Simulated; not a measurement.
# Monolayer GeS, strain -3 %: surface electronic structure

How far below the vacuum do the levels of monolayer GeS, strain -3 % lie, and where along the normal do they sit?

Main program and level: unnamed code; DFT, PBEsol, plane-wave PAW, scalar-relativistic; PAW set soft_1.

## Step 1: Set-up

The structure is orthorhombic, space group Pnma (No. 62). Conventional cell: a = 10.481 Å, b = 3.646 Å, c = 4.299 Å, α = 90.00°, β = 90.00°, γ = 90.00°. Nearest to Ge lie 3 S at 2.44 to 2.45 Å. S has 3 Ge at 2.44 to 2.45 Å nearest. Farther neighbours and most contacts between anions are not listed.

Structure file:

```cif
data_structure
_symmetry_space_group_name_H-M 'Pnma'
_symmetry_Int_Tables_number 62
_cell_length_a 10.4810
_cell_length_b 3.6460
_cell_length_c 4.2990
_cell_angle_alpha 90.000
_cell_angle_beta 90.000
_cell_angle_gamma 90.000
_cell_volume 164.28
loop_
_atom_site_label
_atom_site_type_symbol
_atom_site_symmetry_multiplicity
_atom_site_Wyckoff_symbol
_atom_site_fract_x
_atom_site_fract_y
_atom_site_fract_z
_atom_site_occupancy
Ge1 Ge 4 c 0.87790 0.75000 0.87230 1
S1 S 4 c 0.15050 0.75000 0.49770 1
```

## Step 2: The crystal that the slab is cut from

The crystal itself, as given and without relaxation, is the reference for what the surface changes.

File input.yaml:

```yaml
crystal:
  lattice:
    - [10.481, 0.0, 0.0]
    - [0.0, 3.646, 0.0]
    - [0.0, 0.0, 4.299]
  atoms:
    - { symbol: Ge, position: [0.8779, 0.75, 0.8723] }
    - { symbol: Ge, position: [0.6221, 0.25, 0.3723] }
    - { symbol: Ge, position: [0.3779, 0.75, 0.6277] }
    - { symbol: Ge, position: [0.1221, 0.25, 0.1277] }
    - { symbol: S, position: [0.1505, 0.75, 0.4977] }
    - { symbol: S, position: [0.3495, 0.25, 0.9977] }
    - { symbol: S, position: [0.6505, 0.75, 0.0023] }
    - { symbol: S, position: [0.8495, 0.25, 0.5023] }
kpoints:
  mp_grid: { grid: [4, 8, 6] }
scf:
  occupations: { method: fermi_dirac, width: 0.02 }
  n_extra_bands: 12
hamiltonian:
  xc: pbesol
  pseudopotentials: { kind: paw, paw: { folder: soft_1 }, xc_functional: pbe }
output:
  forces: true
  stress: true
  dos:
    projected: true
    de: 0.05
    e_range: [-30, 12]
    nscf_kmesh: { grid: [4, 12, 10] }
```

The run is started by

```console
$ dft run input.yaml --threads 4 --pin off --max-ram 11264MiB --backend cpu --events-out ev --progress --plain --runs-dir out
```

Numbers of over 12 decimals in the logs are rounded to 6 here.

What it wrote:

```text
scf.n_extra_bands = 12 over 40 filled bands (N_el = 80.0): the run solves 52 bands
Engine: dft, x86_64-unknown-linux-gnu
Pseudopotentials: kind: paw
Pseudopotential: Ge, paw, valence charge 14, recommended cutoff 420 eV (normal), soft_1/Ge.paw
Pseudopotential: S, paw, valence charge 6, recommended cutoff 420 eV (normal), soft_1/S.paw
Functional definition: PBEsol
  exchange = pbesol_x
  correlation = pbesol_c
Crystal: 8 atoms, lattice volume = 164.281 Å³
Basis set: ecut = 420 eV, 3225 PW (Γ), exchange–correlation on 144×50×60 points (8 copies of the dense FFT grid, shifted against one another)
Bands: 52, of which v1, the nominal top of the filled ones, is band 40 counted from 1 (39 counted from 0)
Symmetry: 8 space group operations
Space group: Pnma (ITA 62), of the structure as read, at distance tolerance 5.5e-5 Å
k-points: 60 of 192
Non-local potential: Ge, projectors of the file, l = 0: 2, l = 1: 2, l = 2: 3, l = 3: 1
Non-local potential: S, projectors of the file, l = 0: 2, l = 1: 2, l = 2: 1
PAW form: soft (Blöchl's): semilocal exchange-correlation on the pseudo side does not see the compensation charge
PAW frozen core: Ge, regenerated for the run's functional, and the local potential with it (the file was generated under x = pbe(κ = 0.804, μ = 0.219515), c = pbe(β = 0.066725))
PAW frozen core: S, regenerated for the run's functional, and the local potential with it (the file was generated under x = pbe(κ = 0.804, μ = 0.219515), c = pbe(β = 0.066725))
PAW one-centre angular grid: Ge, 590 points (default); XC on 64 Gauss nodes
PAW one-centre angular grid: S, 110 points (default); XC on 64 Gauss nodes
Initial density: superposition of atomic densities (chi_scale 0.1, normalization cell, long waves kept (reshape's long-wave potential 0.02 eV rms))
Initial wavefunctions: pseudopotential atomic-orbital guess
Functional: x = pbesol(κ = 0.804, μ = 0.123457), c = pbesol(β = 0.046)
SCF iter   1: F=—  HF=-20556.305798 eV  |F-HF|=—  |Δ(HF+E_count)|=         —  Δρ=2.88e-2  dr2=1.13e0  ethr=3.10e-3  ⟨swp⟩=6.2  Hψ=12652  notcnv=0  defer=7
preconditioner: auto → Resta (q_TF=auto, 2.420 Å⁻¹)  ε∞=2.8  [insulator: Δε(μ)=1.089 eV  Ē_g=19.196 eV  σ=0.020 eV  W_gap=1.00  n_scr=44 (ndim 8)  ℏωp=25.9 eV  f_vac=0.000  D(μ)=0.00/eV (n_scr^D=0)  ε∞_Penn≈2.8]
SCF iter   2: F=—  HF=-20556.060306 eV  |F-HF|=—  |Δ(HF+E_count)|=   2.45e-1  Δρ=1.48e-2  dr2=2.74e-1  ethr=1.42e-3  ⟨swp⟩=2.1  Hψ=4006  notcnv=0  defer=326
SCF iter   3: F=—  HF=-20556.006092 eV  |F-HF|=—  |Δ(HF+E_count)|=   5.42e-2  Δρ=2.36e-3  dr2=7.89e-3  ethr=3.42e-4  ⟨swp⟩=3.2  Hψ=5629  notcnv=0  defer=326
SCF iter   4: F=—  HF=-20556.003792 eV  |F-HF|=—  |Δ(HF+E_count)|=   2.30e-3  Δρ=9.31e-4  dr2=1.28e-3  ethr=9.87e-6  ⟨swp⟩=2.0  Hψ=5588  notcnv=0  defer=326
SCF iter   5: F=—  HF=-20556.003688 eV  |F-HF|=—  |Δ(HF+E_count)|=   1.05e-4  Δρ=2.52e-4  dr2=1.09e-4  ethr=1.60e-6  ⟨swp⟩=2.0  Hψ=5194  notcnv=0  defer=326
SCF iter   6: F=—  HF=-20556.003726 eV  |F-HF|=—  |Δ(HF+E_count)|=   3.82e-5  Δρ=6.56e-5  dr2=5.54e-6  ethr=1.37e-7  ⟨swp⟩=3.0  Hψ=5195  notcnv=0  defer=326
SCF iter   7: F=—  HF=-20556.003798 eV  |F-HF|=—  |Δ(HF+E_count)|=   7.23e-5  Δρ=1.06e-5  dr2=1.75e-7  ethr=6.92e-9  ⟨swp⟩=2.0  Hψ=4112  notcnv=0  defer=326
SCF iter   8: F=-20556.003798 eV  HF=-20556.003798 eV  |F-HF|=3.63e-9  |Δ(HF+E_count)|=   1.29e-7  Δρ=2.08e-6  dr2=8.38e-9  ethr=1.25e-10  ⟨swp⟩=11.9  Hψ=14910  notcnv=0
SCF 1 converged in 8 iterations: F = -20556.003798 eV  dr2 = 8.38e-9
  greatest PAW one-centre occupation: 0.998 electrons in one spin orbital (limit 2), on the Ge atom at site 2 (counted from 0), in its partial waves of l = 2
NSCF: frozen V_eff on 126 k-points
SCF converged after 8 iterations
Free energy (F): -20556.003798 eV
Harris-Foulkes:  -20556.003798 eV  (|F-HF|=3.63e-9)
Internal energy: -20556.003798 eV  (E = F + TS)
E sigma→0 (E₀):  -20556.003798 eV
Fermi energy:    7.978870 eV
--- Per-component energies (eV) ---
  E_band       = -609.350523
  E_kinetic    = 785.185656
  E_local      = -9403.090299  (includes V_loc(G=0)·N_el)
  E_nonlocal   = 998.060763
  E_hartree    = 4382.118735
  E_xc         = -637.007432
  E_vxc        = -590.594204  (∫ρ·V_xc dr)
  E_paw        = -10235.114300  (= ΣΔE_a)
  E_vpaw       = -1163.149093  (= ΣTr[D̂ρ^β])
  E_aug_tail   = 0.000068  (compensation charges beyond the density's cutoff)
  E_ewald      = -6450.076537
  E_core_change = 3.919549  (= ΣΔE_core)
  E_smearing   = -0.000000  (= −TS)
  E_closure    = 0.000000  (closes the sum)
  Σ components = -20556.003798   (vs F -20556.003798, Δ=0.00e0)
--- Forces (eV/Å), atoms counted from 1 ---
  atom   1  Ge     0.04263168     0.00000000     0.07058997
  atom   2  Ge    -0.04263168     0.00000000     0.07058997
  atom   3  Ge     0.04263168    -0.00000000    -0.07058997
  atom   4  Ge    -0.04263168    -0.00000000    -0.07058997
  atom   5  S     -0.01809706     0.00000000     0.07663746
  atom   6  S      0.01809706     0.00000000     0.07663746
  atom   7  S     -0.01809706    -0.00000000    -0.07663746
  atom   8  S      0.01809706    -0.00000000    -0.07663746
  max |Σ_I F_I| component: 1.39e-17 eV/Å
--- Stress (GPa, compression-positive) ---
       -1.145622       0.000000      -0.000000
        0.000000      -0.830788      -0.000000
       -0.000000      -0.000000      -0.930421
  P = ⅓ Tr σ = -0.9689 GPa (-9.689 kbar)
--- Band table (eV; the first three rows and the last of 60) ---
  k-point 0: bands = [... 36 lower, 5.7906, 6.5906, 6.6005, 7.4484, 8.5015, 9.9292, 10.1248, 10.4282, ... 8 higher]
  k-point 1: bands = [... 36 lower, 5.8621, 6.1259, 7.0318, 7.3400, 8.6365, 9.7582, 10.1585, 10.2517, ... 8 higher]
  k-point 2: bands = [... 36 lower, 5.8363, 6.9881, 7.0383, 7.4163, 8.9460, 9.2807, 9.5014, 9.9647, ... 8 higher]
  k-point 59: bands = [... 36 lower, 6.0069, 6.0069, 6.0069, 6.0069, 10.2116, 10.2116, 10.2116, 10.2116, ... 8 higher]
```

The job ended after 38 s (4 threads of Intel Xeon at 2.50GHz (Skylake/Cascade Lake), shared host; peak memory 0.83 GiB).

This step gave:

```
free energy                                    : -20556.0038 eV
Fermi energy                                   : 7.979 eV
symmetry operations                            : 8
pressure                                       : -0.9689 GPa
gap on the k-mesh                              : 1.053 eV
zero of energy                                 : valence-band maximum
share of occupied states in no projected shell : 0.0041 of the occupied states in the window
```

Recipe: projected DOS times atomic cross section and asymmetry factor (unpolarised light, 54.7° from the beam), occupied states only, Fermi edge at 300 K, a Lorentzian width of 0.05 eV growing by 0.03 eV per eV of binding energy, and a resolution of 0.15 eV. Curves are cut 10 eV under the photon energy, above any shell that the free atom's threshold puts out of reach, or at the lower edge of the window: 11.2 eV at 21.2 eV, 25.9 eV at 100 eV, 25.9 eV at 1486.7 eV and 25.9 eV at 8047.8 eV. Matrix elements of the solid and inelastic losses aren't modelled, nor non-dipole terms, which matter above 3 keV.

Share of each shell in the spectrum's area (%), by photon energy:

| shell | 21.2 eV | 100 eV | 1486.7 eV | 8047.8 eV |
| --- | --- | --- | --- | --- |
| Ge 4s | 0.1 | 1.0 | 5.7 | 37.4 |
| Ge 4p | 20.7 | 0.4 | 3.1 | 6.7 |
| Ge 3d | 0.0 | 89.5 | 79.5 | 28.0 |
| S 3s | 0.0 | 2.4 | 7.1 | 24.4 |
| S 3p | 79.3 | 6.7 | 4.7 | 3.5 |

## Step 3: Relaxation

System of this step: GeS. The cell holds 4 atoms: 2 Ge and 2 S. Its edges and angles: a = 3.537 Å, b = 4.170 Å, c = 17.681 Å, α = 90.0°, β = 90.0°, γ = 90.0°. It derives from GeS. How the cell was made: sheets cut from a layered crystal; 1 sheet; biaxial strain (%): -3. Regions: L1, 2 atoms (1 S and 1 Ge); L2, 2 atoms (1 Ge and 1 S). Vacuum lies along c.

The cut or typed positions aren't at rest, and spectra shift with geometry, so the relaxation comes first. A dispersion term is on.

File input.yaml:

```yaml
crystal:
  lattice:
    - [3.53662, 0.0, 0.0]
    - [0.0, 4.17003, 0.0]
    - [0.0, 0.0, 17.6810398]
  atoms:
    - { symbol: Ge, position: [0.75, 0.6277, 0.575816802] }
    - { symbol: S, position: [0.25, 0.9977, 0.558981797] }
    - { symbol: S, position: [0.75, 0.4977, 0.441018203] }
    - { symbol: Ge, position: [0.25, 0.1277, 0.424183198] }
kpoints:
  mp_grid: { grid: [6, 6, 1] }
scf:
  occupations: { method: fermi_dirac, width: 0.02 }
  n_extra_bands: 8
hamiltonian:
  xc: pbesol
  pseudopotentials: { kind: paw, paw: { folder: soft_1 }, xc_functional: pbe }
  dispersion: d3bj
output:
  forces: true
  write_potential: true
  volumetric_format: []
relax:
  f_tol: 0.03
  max_steps: 45
```

What it wrote:

```text
[...]
Crystal: 4 atoms, lattice volume = 260.757 Å³
Basis set: ecut = 420 eV, 5053 PW (Γ), exchange–correlation on 48×60×240 points (8 copies of the dense FFT grid, shifted against one another)
Bands: 28, of which v1, the nominal top of the filled ones, is band 20 counted from 1 (19 counted from 0)
Symmetry: 4 space group operations
[...]
k-points: 16 of 36 (time reversal used)
[...]
SCF iter   1: F=—  HF=-10278.672589 eV  |F-HF|=—  |Δ(HF+E_count)|=         —  Δρ=1.99e-2  dr2=1.50e0  ethr=3.10e-3  ⟨swp⟩=9.4  Hψ=2694  notcnv=0
[...]
SCF iter   6: F=-10278.265258 eV  HF=-10278.265257 eV  |F-HF|=1.24e-6  |Δ(HF+E_count)|=   2.40e-5  Δρ=6.24e-5  dr2=5.00e-6  ethr=5.63e-8  ⟨swp⟩=10.9  Hψ=3729  notcnv=0
SCF 1 converged in 6 iterations: F = -10278.265258 eV  dr2 = 5.00e-6
[...]
relax step   1: F+E_penalty+E_count = -10278.26525778 eV  Δ(F+E_penalty+E_count) = +0.000e0 eV  max|allowed force component| = 4.868e-1 eV/Å  Δτ_max = 0.0000 Å  (6 SCF iters, dr2 threshold 2.25e-5 eV, accepted)
[...]
iter 1 solved again at ethr=7.42e-6 eV; its pass at ethr=3.10e-3 eV (dr2=2.97e-3 eV) is discarded
[...]
SCF iter   4: F=-10278.296687 eV  HF=-10278.296687 eV  |F-HF|=9.17e-8  |Δ(HF+E_count)|=   5.54e-6  Δρ=4.45e-5  dr2=2.97e-6  ethr=3.70e-8  ⟨swp⟩=10.8  Hψ=3628  notcnv=0
SCF 2 converged in 4 iterations: F = -10278.296687 eV  dr2 = 2.97e-6
[...]
relax step   2: F+E_penalty+E_count = -10278.29668706 eV  Δ(F+E_penalty+E_count) = -3.143e-2 eV  max|allowed force component| = 2.285e-1 eV/Å  Δτ_max = 0.0226 Å  (4 SCF iters, dr2 threshold 1.48e-5 eV, accepted)
SCF iter   1: F=—  HF=-10278.311443 eV  |F-HF|=—  |Δ(HF+E_count)|=         —  Δρ=1.44e-3  dr2=2.89e-3  ethr=1.95e-4  ⟨swp⟩=5.2  Hψ=1246  notcnv=0  defer=44
[...]
SCF iter   5: F=-10278.311163 eV  HF=-10278.311163 eV  |F-HF|=1.24e-7  |Δ(HF+E_count)|=   4.69e-9  Δρ=9.94e-6  dr2=2.40e-7  ethr=8.16e-9  ⟨swp⟩=12.1  Hψ=3415  notcnv=0
SCF 3 converged in 5 iterations: F = -10278.311163 eV  dr2 = 2.40e-7
  Residual-converged pass: ⟨swp⟩=1.0  Hψ=512  notcnv=0  max |occ|·‖R‖ = 6.8e-9 eV (tolerance 1.0e-8 eV)  dr2=2.40e-7  dr2_onsite=8.94e-8  max |Δocc| = 1.9e-23
relax step   3: F+E_penalty+E_count = -10278.31116298 eV  Δ(F+E_penalty+E_count) = -1.448e-2 eV  max|allowed force component| = 4.085e-2 eV/Å  Δτ_max = 0.0414 Å  (5 SCF iters, dr2 threshold 3.26e-6 eV, accepted)
SCF iter   1: F=—  HF=-10278.312501 eV  |F-HF|=—  |Δ(HF+E_count)|=         —  Δρ=8.21e-4  dr2=1.19e-3  ethr=1.97e-5  ⟨swp⟩=4.5  Hψ=1224  notcnv=0  defer=46
[...]
SCF iter   5: F=-10278.312328 eV  HF=-10278.312328 eV  |F-HF|=2.97e-8  |Δ(HF+E_count)|=   1.21e-8  Δρ=5.74e-6  dr2=5.85e-8  ethr=2.50e-10  ⟨swp⟩=11.1  Hψ=3255  notcnv=0
SCF 4 converged in 5 iterations: F = -10278.312328 eV  dr2 = 5.85e-8
relax step   4: F+E_penalty+E_count = -10278.31232778 eV  Δ(F+E_penalty+E_count) = -1.165e-3 eV  max|allowed force component| = 1.126e-2 eV/Å  Δτ_max = 0.0206 Å  (5 SCF iters, accepted)
NSCF: frozen V_eff on 16 k-points
the band table was solved once a step of the walk had ended and its energy, with any forces and stress, was formed, with the checks that follow a solve (3116 applications of the Hamiltonian). They found nothing against the state; the energy, forces and stress were not computed again (output.eigenvalues in the input reference)
SCF converged after 5 iterations
Free energy (F): -10278.312328 eV
[...]
Internal energy: -10278.312328 eV  (E = F + TS)
E sigma→0 (E₀):  -10278.312328 eV
Fermi energy:    -0.201647 eV
[...]
--- Forces (eV/Å), atoms counted from 1 ---
  atom   1  Ge     0.00000000     0.00282032    -0.00412921
  atom   2  S      0.00000000    -0.00281253     0.01125690
  atom   3  S      0.00000000    -0.00281253    -0.01125690
  atom   4  Ge     0.00000000     0.00282032     0.00412921
  max |Σ_I F_I| component: 1.56e-5 eV/Å
--- Band table (eV; the first three rows and the last of 16) ---
  k-point 0: bands = [... 16 lower, -4.0650, -3.0810, -2.5804, -1.0333, 0.3961, 2.0080, 3.0185, 3.2474, ... 4 higher]
  k-point 1: bands = [... 16 lower, -3.9079, -2.5563, -2.1225, -1.4318, 0.6844, 2.2683, 2.3869, 3.3324, ... 4 higher]
  k-point 2: bands = [... 16 lower, -3.4162, -2.6099, -1.9481, -0.8132, 1.2701, 1.3833, 2.4720, 2.5615, ... 4 higher]
  k-point 15: bands = [... 16 lower, -5.0844, -5.0844, -2.5581, -2.5581, 2.5148, 2.5148, 4.1941, 4.1941, ... 4 higher]
--- Relaxed structure (4 steps of the walk, 4 accepted, 0 SCFs on fresh bases) ---
  F+E_penalty+E_count = -10278.31232778 eV   max|allowed force component| = 1.126e-2 eV/Å
  atoms:
    - { symbol: Ge, position: [0.750000, 0.615199, 0.572831] }
    - { symbol: S, position: [0.250000, 1.010201, 0.560649] }
    - { symbol: S, position: [0.750000, 0.510201, 0.439351] }
    - { symbol: Ge, position: [0.250000, 0.115199, 0.427169] }
```

The job ended after 19 s (4 threads; peak memory 0.55 GiB; 56 s of CPU time).

The steps of the relaxation:

| step | energy less that of the first step (eV) | largest force component (eV/Å) |
| --- | --- | --- |
| 1 | 0.0000 | 0.4868 |
| 2 | -0.0314 | 0.2285 |
| 3 | -0.0459 | 0.0408 |
| 4 | -0.0471 | 0.0113 |

Forces are held to the 4 operations that the run works with; a distortion that breaks them can't arise in this run.

The atoms that moved most (Å):

| atom | dx | dy | dz | length |
| --- | --- | --- | --- | --- |
| Ge1 | 0.000 | -0.052 | -0.053 | 0.074 |
| Ge4 | 0.000 | -0.052 | 0.053 | 0.074 |
| S2 | 0.000 | 0.052 | 0.029 | 0.060 |
| S3 | 0.000 | 0.052 | -0.029 | 0.060 |

Final coordinates:

```xyz
4
Lattice="3.5366 0.0000 0.0000 0.0000 4.1700 0.0000 0.0000 0.0000 17.6810" Properties=species:S:1:pos:R:3
Ge    2.6525    2.5654   10.1282
S     0.8842    4.2126    9.9128
S     2.6525    2.1276    7.7682
Ge    0.8842    0.4804    7.5528
```

A gap read on the k-mesh alone can miss the band edges.

This step gave:

| Property | Result |
| --- | --- |
| free energy | -10278.3123 eV |
| Fermi energy | -0.2016 eV |
| symmetry operations | 4 |
| gap on the k-mesh | 1.209 eV |
| ionisation potential, upper face | 4.653 eV |
| upper vacuum level less the lowest empty level (Kohn–Sham affinity) | 3.444 eV |
| ionisation potential, lower face | 4.653 eV |

The relaxation ends 12 meV an atom lower, with a largest force component of 0.011 eV/Å.

## Step 4: Layer-resolved bands, DOS and potential

The main run: bands along the zone's path, the projected DOS and the planar potential.

File input.yaml:

```yaml
crystal:
  lattice:
    - [3.53662, 0.0, 0.0]
    - [0.0, 4.17003, 0.0]
    - [0.0, 0.0, 17.6810398]
  atoms:
    - { symbol: Ge, position: [0.75, 0.6151994166, 0.5728308204] }
    - { symbol: S, position: [0.25, 1.0102005834, 0.5606485127] }
    - { symbol: S, position: [0.75, 0.5102005834, 0.4393514873] }
    - { symbol: Ge, position: [0.25, 0.1151994166, 0.4271691796] }
kpoints:
  mp_grid: { grid: [8, 6, 1] }
scf:
  occupations: { method: fermi_dirac, width: 0.02 }
  n_extra_bands: 8
hamiltonian:
  xc: pbesol
  pseudopotentials: { kind: paw, paw: { folder: soft_1 }, xc_functional: pbe }
output:
  forces: true
  write_potential: true
  volumetric_format: []
  dos:
    projected: true
    de: 0.05
    e_range: [-30, 12]
    method: { smearing: { sigma: 0.12, scheme: gaussian } }
  eigenstates:
    kpoints:
      - [0.5, 0.0, 0.0]
      - [0.45833333, 0.0, 0.0]
      - [0.41666667, 0.0, 0.0]
      - [0.375, 0.0, 0.0]
      - [0.33333333, 0.0, 0.0]
      - [0.29166667, 0.0, 0.0]
      # [... 40 more points ...]
      - [0.5, 0.08333333, 0.0]
      - [0.5, 0.04166667, 0.0]
    e_range: [-8.0, 6.0]
    unfold:
      supercell_matrix: [[1, 0, 0], [0, 1, 0], [0, 0, 1]]
      layers:
        axis: 3
        edges: [0.200938, 0.430215, 0.466065, 0.533935, 0.569785, 0.799062]
```

What it wrote:

```text
[...]
Crystal: 4 atoms, lattice volume = 260.757 Å³
Basis set: ecut = 420 eV, 5053 PW (Γ), exchange–correlation on 48×60×240 points (8 copies of the dense FFT grid, shifted against one another)
Bands: 28, of which v1, the nominal top of the filled ones, is band 20 counted from 1 (19 counted from 0)
Symmetry: 4 space group operations
[...]
k-points: 20 of 48 (time reversal used)
[...]
SCF iter   1: F=—  HF=-10278.049982 eV  |F-HF|=—  |Δ(HF+E_count)|=         —  Δρ=1.95e-2  dr2=1.50e0  ethr=3.10e-3  ⟨swp⟩=9.7  Hψ=3359  notcnv=0
[...]
SCF iter   8: F=-10277.640220 eV  HF=-10277.640220 eV  |F-HF|=3.37e-8  |Δ(HF+E_count)|=   1.85e-7  Δρ=4.24e-6  dr2=3.11e-8  ethr=2.50e-10  ⟨swp⟩=19.9  Hψ=5044  notcnv=0
SCF 1 converged in 8 iterations: F = -10277.640220 eV  dr2 = 3.11e-8
[...]
SCF converged after 8 iterations
Free energy (F): -10277.640220 eV
[...]
Internal energy: -10277.640220 eV  (E = F + TS)
E sigma→0 (E₀):  -10277.640220 eV
Fermi energy:    -0.223342 eV
[...]
--- Forces (eV/Å), atoms counted from 1 ---
  atom   1  Ge     0.00000000    -0.04616251    -0.06202520
  atom   2  S     -0.00000000     0.04616629     0.00994525
  atom   3  S     -0.00000000     0.04616629    -0.00994525
  atom   4  Ge     0.00000000    -0.04616251     0.06202520
  max |Σ_I F_I| component: 7.58e-6 eV/Å
--- Band table (eV; the first three rows and the last of 20) ---
  k-point 0: bands = [... 16 lower, -4.0654, -3.0811, -2.5809, -1.0335, 0.3958, 2.0070, 3.0176, 3.2474, ... 4 higher]
  k-point 1: bands = [... 16 lower, -3.9083, -2.5568, -2.1227, -1.4321, 0.6841, 2.2673, 2.3862, 3.3320, ... 4 higher]
  k-point 2: bands = [... 16 lower, -3.4163, -2.6103, -1.9484, -0.8133, 1.2695, 1.3829, 2.4714, 2.5611, ... 4 higher]
  k-point 19: bands = [... 16 lower, -5.0849, -5.0849, -2.5581, -2.5581, 2.5143, 2.5143, 4.1939, 4.1939, ... 4 higher]
```

Elapsed: 21 s, on 4 threads; peak memory 0.65 GiB; 70 s of CPU time.

This step gave:

| Quantity | Value |
| --- | --- |
| free energy | -10277.6402 eV |
| Fermi energy | -0.2233 eV |
| gap on the k-mesh | 1.182 eV |
| share of occupied states in no projected shell | 0.0047 of the occupied states in the window |
| ionisation potential, upper face | 4.527 eV |
| upper vacuum level less the lowest empty level (Kohn–Sham affinity) | 3.488 eV |
| ionisation potential, lower face | 4.527 eV |
| gap on the path | 1.039 eV |

(Part 1 of 3 ends here.)

[Logs are printed without paths, hosts, clocks, repeated set-up lines and the standing remarks that a program may print on its own settings, such as how far it seeks lower states.]

[Hosts, paths, dates, database ids (printed as entryN), source tags and the programs' standing remarks are cut or masked in the printed files.]

[Maps of the electrostatic potential energy from the program leave out the sawtooth potential of an applied field or a dipole correction, so their vacuum need not be flat; work functions include it.]
